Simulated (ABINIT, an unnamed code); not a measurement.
# ZnS (F-43m): elastic constants by linear response

How stiff is ZnS (F-43m), and how do its ions respond?

Program: ABINIT 10.8.3. Level of theory: DFT LDA, scalar-relativistic, plane waves, PseudoDojo norm-conserving pseudopotentials. Results are calculated unless marked as measured.

Most raw output is cut from this account.

The database entry behind the starting cell differs from later determinations by our own check (about 0.1 % short), so it need not match the best structure at ambient conditions.

### 1. Starting point

The structure is cubic, space group F-43m (No. 216). The conventional cell has a = 5.404 Å, b = 5.404 Å, c = 5.404 Å, α = 90.00°, β = 90.00°, γ = 90.00°. Zn has 4 S at 2.34 Å nearest. S has 4 Zn at 2.34 Å nearest. Farther neighbours and most contacts between anions are not listed.

### 2. A first look

A first run with smearing and empty bands tells whether the crystal has a gap, which decides between fixed occupations and smearing later on.

File probe.abi:

```
# ground state
tolvrs 1.0d-08
prtden 1
prtwf 1

# basis, mesh and filling
ecut 47.0
ecutsm 3.0
ngkpt 6 6 6
nshiftk 1
shiftk 0.0 0.0 0.0
istwfk *1
occopt 7
tsmear 0.005
nband 20
nstep 100
diemac 9.0
prtebands 0
prtgsr 0
useylm 1

# cell and atoms
acell 7.221031002 7.221031002 7.221031002
rprim 
    -0.7071067812 0.0 0.7071067812
    0.0 0.7071067812 0.7071067812
    -0.7071067812 0.7071067812 0.0
ntypat 2
znucl 30 16
natom 2
typat 1 2
xred 
    0.25 0.25 0.25
    0.0 0.0 0.0
pp_dirpath "./pseudo"
pseudos "Zn.upf, S.upf"
```

Run with:

```console
OMP_NUM_THREADS=1 mpirun -n 8 abinit probe.abi > probe.log
```

Read from the output:

* volume per atom: 19.73 Å³
* pressure: -4.592 GPa
* gap on the k-mesh: 1.857 eV

A gap of 1.9 eV opens on this mesh, so the crystal is taken as an insulator.

### 3. Relaxing the cell and atoms

The harmonic expansion needs vanishing forces, and a free crystal bears no stress, so cell and atoms are brought to rest. Stress is more sensitive to the basis than forces are: the last 3 Ha under the cutoff are smoothed with ecutsm.

File relax.abi:

```
# relaxation
ionmov 2
optcell 2
dilatmx 1.08
ntime 40
tolmxf 1.0d-05
tolvrs 1.0d-14
prtwf 0
prtden 0
chksymtnons 0

# basis, mesh and filling
ecut 47.0
ecutsm 3.0
ngkpt 10 10 10
nshiftk 1
shiftk 0.0 0.0 0.0
istwfk *1
occopt 1
nband 13
nstep 100
diemac 9.0
prtebands 0
prtgsr 0
useylm 1

# cell and atoms
acell 7.221031002 7.221031002 7.221031002
rprim 
    -0.7071067812 0.0 0.7071067812
    0.0 0.7071067812 0.7071067812
    -0.7071067812 0.7071067812 0.0
ntypat 2
znucl 30 16
natom 2
typat 1 2
xred 
    0.25 0.25 0.25
    0.0 0.0 0.0
pp_dirpath "./pseudo"
pseudos "Zn.upf, S.upf"
```

Run with:

```console
OMP_NUM_THREADS=1 mpirun -n 8 abinit relax.abi > relax.log
```

Relaxation path:

```
step  energy less that of the first step (eV)  largest force (eV/Å)  volume (Å³)
   1                                   0.0000                0.0000        39.45
   2                                  -0.0143                0.0000        38.90
   3                                  -0.0353                0.0000        36.96
   4                                  -0.0355                0.0000        37.13
   5                                  -0.0355                0.0000        37.12
```

```
conventional cell, symmetrised  before  after  change
                         a (Å)   5.404  5.295  -2.0 %
                         b (Å)   5.404  5.295  -2.0 %
                         c (Å)   5.404  5.295  -2.0 %
              volume (Å³/atom)   19.73  18.56  -5.9 %
```

Final coordinates:

```xyz
2
Lattice="-2.6476 0.0000 2.6476 0.0000 2.6476 2.6476 -2.6476 2.6476 0.0000" Properties=species:S:1:pos:R:3 pbc="T T T"
Zn   -1.3238    1.3238    1.3238
S     0.0000    0.0000    0.0000
```

Numbers from this step:

| Item | Value |
| --- | --- |
| volume per atom | 18.56 Å³ |
| pressure | -1.54e-4 GPa |

The volume changes by -5.9 % in this run and stands -5.9 % from the first cell.

### 4. Self-consistent run for the response

The response is built on these wavefunctions, so the potential is converged far more tightly than an energy would need. The mesh is shifted off Γ, since shifted meshes converge sums over the zone faster. ecutsm smooths the kinetic energy at the cutoff, which the strain response needs since the basis changes with the cell.

File gs.abi:

```
# ground state
tolvrs 1.0d-16
prtden 1
prtwf 1

# basis, mesh and filling
ecut 47.0
ecutsm 3.0
ngkpt 8 8 8
nshiftk 4
shiftk 
    0.5 0.5 0.5
    0.5 0.0 0.0
    0.0 0.5 0.0
    0.0 0.0 0.5
istwfk *1
occopt 1
nband 13
nstep 100
diemac 9.0
prtebands 0
prtgsr 0
useylm 1

# cell and atoms
acell 7.075616634 7.075616634 7.075616634
rprim 
    -0.7071067812 0.0 0.7071067812
    0.0 0.7071067812 0.7071067812
    -0.7071067812 0.7071067812 0.0
ntypat 2
znucl 30 16
natom 2
typat 1 2
xred 
    0.25 0.25 0.25
    0.0 0.0 0.0
pp_dirpath "./pseudo"
pseudos "Zn.upf, S.upf"
```

Run with:

```console
OMP_NUM_THREADS=1 mpirun -n 8 abinit gs.abi > gs.log
```

This step gave:

* pressure: -1.04e-4 GPa

The cell stands at -1.0e-4 GPa, close enough for phonons.

### 5. The gap at rest

Empty bands on the ground state's density check that the gap assumed so far is there in this cell.

File gap.abi:

```
# empty bands on the ground state's density
iscf -2
getden_filepath "gso_DEN"
tolwfr 1.0d-12
nbdbuf 2
prtwf 0

# basis, mesh and filling
ecut 47.0
ecutsm 3.0
ngkpt 12 12 12
nshiftk 1
shiftk 0.0 0.0 0.0
istwfk *1
occopt 1
nband 17
nstep 100
diemac 9.0
prtebands 0
prtgsr 0
useylm 1

# cell and atoms
acell 7.075616634 7.075616634 7.075616634
rprim 
    -0.7071067812 0.0 0.7071067812
    0.0 0.7071067812 0.7071067812
    -0.7071067812 0.7071067812 0.0
ntypat 2
znucl 30 16
natom 2
typat 1 2
xred 
    0.25 0.25 0.25
    0.0 0.0 0.0
pp_dirpath "./pseudo"
pseudos "Zn.upf, S.upf"
```

Run with:

```console
OMP_NUM_THREADS=1 mpirun -n 8 abinit gap.abi > gap.log
```

Numbers from this step:

```yaml
gap_on_the_k_mesh: 2.129 eV
```

In this cell the gap on the mesh is 2.1 eV, direct, so fixed occupations hold.

### 6. Zone-centre response

The derivative of the wavefunctions by k comes first, since the response to a field is built on it; then the field and the displacements that symmetry doesn't supply are solved at q = 0. Strain perturbations add the elastic and piezoelectric tensors.

It reads the wavefunctions written in step 4.

File dfpt_gamma.abi:

```
ndtset 2

# common to the responses
getwfk_filepath "gso_WFK"
kptopt 2
nqpt 1
qpt 0.0 0.0 0.0
asr 0
chneut 0

# d/dk
rfelfd1 2
rfdir1 1 1 1
iscf1 -3
tolwfr1 1.0d-20

# displacements, field, strain
rfphon2 1
rfatpol2 1 2
rfdir2 1 1 1
rfelfd2 3
getddk2 1
rfstrs2 3
tolvrs2 1.0d-10
prtwf2 0

# basis, mesh and filling
ecut 47.0
ecutsm 3.0
ngkpt 8 8 8
nshiftk 4
shiftk 
    0.5 0.5 0.5
    0.5 0.0 0.0
    0.0 0.5 0.0
    0.0 0.0 0.5
istwfk *1
occopt 1
nband 13
nstep 100
diemac 9.0
prtebands 0
prtgsr 0
useylm 1

# cell and atoms
acell 7.075616634 7.075616634 7.075616634
rprim 
    -0.7071067812 0.0 0.7071067812
    0.0 0.7071067812 0.7071067812
    -0.7071067812 0.7071067812 0.0
ntypat 2
znucl 30 16
natom 2
typat 1 2
xred 
    0.25 0.25 0.25
    0.0 0.0 0.0
pp_dirpath "./pseudo"
pseudos "Zn.upf, S.upf"
```

Run with:

```console
OMP_NUM_THREADS=1 mpirun -n 8 abinit dfpt_gamma.abi > dfpt_gamma.log
```

This step gave:

```
miss of the charge sum rule                                       : 2.32e-5 e
largest acoustic frequency at the zone centre before the sum rule : 0.58 cm⁻¹
highest optical zone-centre mode (no LO-TO term)                  : 291.9 cm⁻¹
lowest optical zone-centre mode                                   : 291.9 cm⁻¹
mean high-frequency dielectric constant                           : 6.213
largest Born charge in size (third of the trace)                  : 1.906 e
```

Born charge (rows field, columns displacement), before the sum rule (e), principal values of the symmetric part by kind of site:

```
atom  atoms with these values    low  middle   high   mean
 Zn1                        1   1.91    1.91   1.91   1.91
  S2                        1  -1.91   -1.91  -1.91  -1.91
```

In full for Zn1:

```
1.91 0.00 0.00
0.00 1.91 0.00
0.00 0.00 1.91
```

High-frequency dielectric tensor:

```
6.21 0.00 0.00
0.00 6.21 0.00
0.00 0.00 6.21
```

The acoustic modes at Γ come out as far as 0.6 cm⁻¹ from zero, where they should vanish, a small numerical error; the Born charges miss their sum rule by 2.3e-5 e, which is good.

### 7. Zone-centre analysis

anaddb reads the merged derivatives, imposes the acoustic sum rule and charge neutrality, and adds the LO-TO term along chosen directions. Relaxed-ion constants follow from the clamped ones, the internal strain and the force constants.

File anaddb.abi:

```
ddb_filepath "gamma_DDB"
output_file "anaddb.abo"
outdata_prefix "anaddb"
asr 1
chneut 1
enunit 2
eivec 1
nph1l 1
qph1l 0.0 0.0 0.0 1.0
dieflag 3
nph2l 3
qph2l 
    1.0 0.0 0.0 0.0
    0.0 0.0 1.0 0.0
    1.0 1.0 1.0 0.0
elaflag 3
instrflag 1
piezoflag 3
```

File mrgddb.in:

```
gamma_DDB
merged
2
dfpt_gammao_DS2_DDB
gso_DDB
```

Run with:

```console
mrgddb < mrgddb.in > mrgddb.log
OMP_NUM_THREADS=1 anaddb anaddb.abi > anaddb.log
```

Numbers from this step:

```
miss of the charge sum rule          : 2.30e-5 e
mean static dielectric constant      : 8.84
highest mode moved by the LO-TO term : 348.1 cm⁻¹
```

No LO-TO term; unit eigenvectors of the mass-weighted matrix, from anaddb's displacements. Modes at Γ, with each element's share of the kinetic energy:

```
mode  frequency (cm⁻¹)  symmetry  Zn %  S %
   1               0.0  acoustic    67   33
   2               0.0  acoustic    67   33
   3               0.0  acoustic    67   33
   4             291.9        T2    33   67
   5             291.9        T2    33   67
   6             291.9        T2    33   67
```

Displacements in mode 4 (291.9 cm⁻¹), the largest set to 1:
```
Zn1  0.00  0.00  0.49
S2   0.00  0.00 -1.00
```

Trace of the oscillator strength, degenerate modes summed. Lines of the infrared spectrum (strongest = 100):

```
position (cm⁻¹)  lines merged  IR intensity, relative
            292             3                     100
```

Static dielectric tensor (ions relaxed, fixed cell):

```
8.84 0.00 0.00
0.00 8.84 0.00
0.00 0.00 8.84
```

C, clamped ions (GPa):

```
116.8  71.5  71.5   0.0   0.0   0.0
 71.5 116.8  71.5   0.0   0.0   0.0
 71.5  71.5 116.8   0.0   0.0   0.0
  0.0   0.0   0.0  81.2   0.0   0.0
  0.0   0.0   0.0   0.0  81.2   0.0
  0.0   0.0   0.0   0.0   0.0  81.2
```

C, relaxed ions (GPa):

```
116.8  71.5  71.5   0.0   0.0   0.0
 71.5 116.8  71.5   0.0   0.0   0.0
 71.5  71.5 116.8   0.0   0.0   0.0
  0.0   0.0   0.0  52.0   0.0   0.0
  0.0   0.0   0.0   0.0  52.0   0.0
  0.0   0.0   0.0   0.0   0.0  52.0
```

Piezoelectric e, clamped ions (C/m²). Tensor:

```
field along  xx  yy  zz       yz       xz       xy
          x   0   0   0  -0.6771        0        0
          y   0   0   0        0  -0.6771        0
          z   0   0   0        0        0  -0.6771
```

Piezoelectric e, relaxed ions (C/m²). Tensor:

```
field along  xx  yy  zz      yz      xz      xy
          x   0   0   0  0.1473       0       0
          y   0   0   0       0  0.1473       0
          z   0   0   0       0       0  0.1473
```

The rule moves no optical mode by more than 0.1 cm⁻¹.

### 8. Sum rules set otherwise (asr 0)

Without the rule the raw error of the acoustic modes shows.

Changes to anaddb.abi since step 7:

```diff
@@ -3,4 +3,4 @@
 outdata_prefix "anaddb"
-asr 1
-chneut 1
+asr 0
+chneut 0
 enunit 2
```

mrgddb.in is that of step 7.

Zone-centre frequencies as printed; negative means imaginary. Modes:

```
mode  frequency (cm⁻¹)
   1              0.58
   2              0.58
   3              0.58
   4             291.9
   5             291.9
   6             291.9
```

### 9. Finite strains in the unnamed code

Finite strains of the cell give the same constants by another road.

This step: DFT LDA, scalar-relativistic, plane waves, PseudoDojo norm-conserving pseudopotentials (unnamed code).

File input.yaml:

```yaml
crystal:
  lattice:
    - [-2.6475881546, 0.0, 2.6475881546]
    - [0.0, 2.6475881546, 2.6475881546]
    - [-2.6475881546, 2.6475881546, 0.0]
  atoms:
    - { symbol: Zn, position: [0.25, 0.25, 0.25] }
    - { symbol: S, position: [0.0, 0.0, 0.0] }
kpoints:
  mp_grid: { grid: [12, 12, 12] }
hamiltonian:
  xc: lda
  pseudopotentials: { kind: nc, accuracy: standard }
scf:
  occupations: { method: fixed }
output:
  forces: true
  stress: true
  eigenvalues: true
basis:
  ecutwfc: 1278.935
elastic:
  mode: relaxed_ion
```

Run with:

```console
dft run input.yaml --threads 8 --pin off --max-ram 32768MiB --backend cpu --events-out ev --progress --plain --runs-dir out
```

Elapsed: 85 s, on 8 threads; peak memory 0.97 GiB; 10 min of CPU time.

Read from the output:

```yaml
pressure: -3.58e-4 GPa
```

The Voigt bulk modulus by finite strains is 86.58 GPa.

### 10. Side by side

The two runs side by side. Further quantities:

```
 quantity  ABINIT  unnamed
C11 (GPa)   116.8   116.8
C12 (GPa)   71.45   71.45
C13 (GPa)   71.45   71.45
C22 (GPa)   116.8   116.8
C23 (GPa)   71.45   71.45
C33 (GPa)   116.8   116.8
C44 (GPa)   52.02   52.03
C55 (GPa)   52.02   52.03
C66 (GPa)   52.02   52.03
```

### 11. Outcome

```yaml
space_group_after_relaxation: F-43m
volume_per_atom: 18.6 Å³
highest_optical_zone_centre_mode_no_lo_to_term: 291.9 cm⁻¹
highest_mode_moved_by_the_lo_to_term: 348.1 cm⁻¹
mean_high_frequency_dielectric_constant: 6.21
largest_born_charge_in_size_third_of_the_trace: 1.91 e
mean_static_dielectric_constant: 8.84
c11_c33_c44_c12_relaxed_ions: 116.8, 116.8, 52.02, 71.45 GPa
imaginary_optical_modes_at_the_zone_centre_no_q_mesh_in_this_session: none
```

What this shows: ZnS (F-43m) has a bulk modulus of 86.57 GPa (Voigt mean, relaxed ions). Its largest piezoelectric constant is 0.15 C/m² in size. At the LDA level the optical modes of ZnS (F-43m) at the zone centre (no LO-TO term) lie at 292 cm⁻¹. Along the directions run, the highest mode that the macroscopic field moves lies at 348 cm⁻¹. Lattice motion raises the mean dielectric constant from 6.213 to 8.84. Letting the ions relax under strain lowers the stiffness by up to 29 GPa. Strain response and finite strains agree within 0.0 % of the largest constant. The Born charge of Zn is 1.906 e against a formal charge of +2, close to the ionic value. The Lyddane-Sachs-Teller relation holds: (ωLO/ωTO)² is 1.42 and ε₀/ε∞ is 1.42. These are harmonic frequencies at zero temperature: anharmonic shifts and linewidths and thermal expansion are left out. The relaxed cell is 6 % smaller in volume than the measured one, and all results belong to that cell.

[Host names and launcher messages were left out of these logs when they were recorded.]

[Logs are printed without paths, hosts, clocks, repeated set-up lines and the standing remarks that a program may print on its own settings, such as how far it seeks lower states.]

[Hosts, paths, dates, database ids (printed as entryN), source tags and the programs' standing remarks are cut or masked in the printed files.]
